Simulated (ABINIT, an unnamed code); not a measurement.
Ba2SrTeO6 (R-3), treated twice.

```
Ba Sr Te O
1.0
     3.09447    1.78659    4.96661
    -3.09447    1.78659    4.96661
     0.00000   -3.57319    4.96661
Ba Sr Te O
2 1 1 6
Direct
  0.25206 0.25206 0.25206
  0.74794 0.74794 0.74794
  0.00000 0.00000 0.00000
  0.50000 0.50000 0.50000
  0.32844 0.71751 0.22634
  0.71751 0.22634 0.32844
  0.22634 0.32844 0.71751
  0.67156 0.28249 0.77366
  0.77366 0.67156 0.28249
  0.28249 0.77366 0.67156
```

The cell and positions are those that the Materials Project relaxed with its own functionals (PBE, PBE+U or r2SCAN), kept fixed. Spin-orbit coupling is left out unless a run names it.

The first (ABINIT, G0W0 on LDA, norm-conserving files, 2×2×2 mesh, 245 bands, screening to 141.5 eV, Godby-Needs plasmon pole) moved the gap on the mesh from 2.94 eV to 4.99 eV.

What gap does the second give (unnamed code, G0W0 on LDA, PAW, 2×2×2 mesh, 241 bands, screening to 141.5 eV, contour deformation)?

5.00 eV, that is +0.01 eV from the first. The starting gaps already differ by +0.02 eV, and the corrections by −0.01 eV.

In the G0W0 run levels were corrected at 2 k points alone, so a gap called «on the mesh» is the least over those, and an edge elsewhere would be missed.

The 2×2×2 mesh is coarse for this cell (its supercell is 12 Å along the shortest edge). The RPA ε∞ on it, from the LDA start, is 4.03 and 4.07; such meshes misread the long-range screening, most where the gap is narrow.

Measured cost of this study's runs, whether or not they are used above (LDA, Ba2SrTeO6, 10 atoms), on shared hosts:

| program | run | k-mesh | cutoff | bands | empty bands | screening cutoff | frequencies | hardware | wall time |
| --- | --- | --- | --- | --- | --- | --- | --- | --- | --- |
| unnamed code | G0W0 | 2×2×2 | 420 eV | – | 200 | 141.5 eV | contour deformation | 4 threads of Arm Neoverse V1 | 35 s |

Each time is that of one step. Some steps read the files of earlier runs, which need not all be listed here.

[Paths, hosts, dates, memory and timing lines, banners, echoed tables and standing remarks are left out of the program output.]

[Logs are printed without paths, hosts, clocks, repeated set-up lines and the standing remarks that a program may print on its own settings, such as how far it seeks lower states.]

[Runs of the session that timed out or met a known fault of the program may be left out.]

[Hosts, paths, dates, database ids (printed as entryN), source tags and the programs' standing remarks are cut or masked in the printed files.]

[G0W0 gaps are taken among the corrected bands and points alone; a level outside them can change the order at an edge.]

[Where the unnamed code stands beside ABINIT at settings called matched, ABINIT's density can come from a denser mesh and the files from another edition; pairs whose starting gaps differed by over 0.03 eV were left out, so agreement reads better than it is.]
